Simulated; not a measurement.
Rows from a G0W0 calculation on ZrS3 (layers cut from the bulk crystal) (G0W0 on PBE, plane waves, PAW; PAW set soft_1; 4×4×1 mesh, 205 empty bands, screening to 27 eV, PAW set soft_1 files), in eV. Spin-orbit coupling is left out.

```tsv
row	Σx	Σc	Vxc	Z
A	-9.59	-3.90	-14.65	0.76
B	-9.85	-4.11	-15.19	0.75
C	-18.13	2.15	-16.07	0.76
D	-18.36	2.32	-16.09	0.75
E	-9.28	-3.87	-14.21	0.76
F	-9.75	-4.14	-15.12	0.75
```

Q: Which rows are filled states and which are empty ones, and how can one tell?

Filled: C and D. Empty: A, B, E and F. The sign of Σc tells: for a filled state bare exchange, which holds its interaction with itself, lies below Vxc (Σx − Vxc is -2.1 eV or lower here) and screening gives part back as a positive Σc. For an empty state Σx lies above Vxc (+4.9 eV or more) and the Coulomb hole leaves Σc negative.

Run time: 69 s on 4 threads of Arm Neoverse V2, shared host (G0W0, PBE, ZrS3, 8 atoms, k-mesh 4×4×1, cutoff 420 eV, 205 empty bands, screening cutoff 27 eV, contour deformation).

[Paths, hosts, dates, memory and timing lines, banners, echoed tables and standing remarks are left out of the program output.]

[Logs are printed without paths, hosts, clocks, repeated set-up lines and the standing remarks that a program may print on its own settings, such as how far it seeks lower states.]

[Runs of the session that timed out or met a known fault of the program may be left out.]

[Cells called generated may have been cut or substituted from an entry of the Crystallography Open Database or the Materials Project.]

[Hosts, paths, dates, database ids (printed as entryN), source tags and the programs' standing remarks are cut or masked in the printed files.]
